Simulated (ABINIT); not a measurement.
K2LiAlH6 (Fm-3m), treated twice.

It takes space group Fm-3m (No. 225, cubic). The conventional cell has a = 7.761 Å, b = 7.761 Å, c = 7.761 Å, α = 90.00°, β = 90.00°, γ = 90.00°. K has 12 H at 2.75 Å nearest. Nearest to Li lie 6 H at 2.11 Å. Nearest to Al lie 6 H at 1.77 Å. H has 1 Al at 1.77 Å and 1 Li at 2.11 Å and 4 H at 2.50 Å and 4 K at 2.75 Å nearest. Farther neighbours are not listed.

```cif
data_structure
_symmetry_space_group_name_H-M 'P 1'
_symmetry_Int_Tables_number 1
_cell_length_a 5.4876
_cell_length_b 5.4876
_cell_length_c 5.4876
_cell_angle_alpha 60.000
_cell_angle_beta 60.000
_cell_angle_gamma 60.000
_cell_volume 116.85
loop_
_atom_site_label
_atom_site_type_symbol
_atom_site_fract_x
_atom_site_fract_y
_atom_site_fract_z
_atom_site_occupancy
K1 K 0.75000 0.75000 0.75000 1
K2 K 0.25000 0.25000 0.25000 1
Li3 Li 0.50000 0.50000 0.50000 1
Al4 Al 0.00000 0.00000 0.00000 1
H5 H 0.77211 0.22789 0.22789 1
H6 H 0.77211 0.22789 0.77211 1
H7 H 0.22789 0.77211 0.77211 1
H8 H 0.22789 0.77211 0.22789 1
H9 H 0.22789 0.22789 0.77211 1
H10 H 0.77211 0.77211 0.22789 1
```

The cell and positions are those that the Materials Project relaxed with its own functionals (PBE, PBE+U or r2SCAN), kept fixed.

The first (ABINIT, G0W0 on LDA, norm-conserving files, 2×2×2 mesh, 92 bands, screening to 106.1 eV, Godby-Needs plasmon pole) moved the gap on the mesh from 2.15 eV to 4.10 eV.

What gap does the second give (ABINIT, evGW on LDA, norm-conserving files, 2×2×2 mesh, 92 bands, screening to 106.1 eV, Godby-Needs plasmon pole, carried to self-consistency)?

4.72 eV, that is +0.63 eV from the first. Updating W too weakens the screening and widens the gap further.

The 2×2×2 mesh is coarse for this cell, which bears on the long-range parts of exchange and screening.

In the updated screening the q = 0 part is built from Kohn-Sham bands under a rigid shift, the other q from the quasiparticle levels.

Wall times in the study that this comes from, which may hold more runs than are used here (ABINIT, LDA, K2LiAlH6, 10 atoms, cutoff 33 Ha), all on 4 MPI ranks of Arm Neoverse N1, shared host:

| run | k-mesh | bands | screening cutoff | frequencies | runs | wall time |
| --- | --- | --- | --- | --- | --- | --- |
| SCF | 6×6×6 | – | – | – | 1 | 54 s |
| states at fixed density | 2×2×2 | 100 | – | – | 1 | 45 s |
| screening | 2×2×2 | 92 | 3.9 Ha | plasmon pole | 1 | 18 s |
| G0W0 self-energy | 2×2×2 | 92 | 3.9 Ha | plasmon pole | 1 | 12 s |
| screening, one cycle | 2×2×2 | 92 | 3.9 Ha | plasmon pole | 6 | 8.5 to 14 s each |
| evGW self-energy, one cycle | 2×2×2 | 92 | 3.9 Ha | plasmon pole | 3 | 27 s each |

Each time is that of one step. Some steps read the files of earlier runs, which need not all be listed here.

[Paths, hosts, dates, memory and timing lines, banners, echoed tables and standing remarks are left out of the program output.]

[Logs are printed without paths, hosts, clocks, repeated set-up lines and the standing remarks that a program may print on its own settings, such as how far it seeks lower states.]

[Runs of the session that timed out or met a known fault of the program may be left out.]

[Hosts, paths, dates, database ids (printed as entryN), source tags and the programs' standing remarks are cut or masked in the printed files.]

[G0W0 gaps are taken among the corrected bands and points alone; a level outside them can change the order at an edge.]

[Where the unnamed code stands beside ABINIT at settings called matched, ABINIT's density can come from a denser mesh and the files from another edition; pairs whose starting gaps differed by over 0.03 eV were left out, so agreement reads better than it is.]
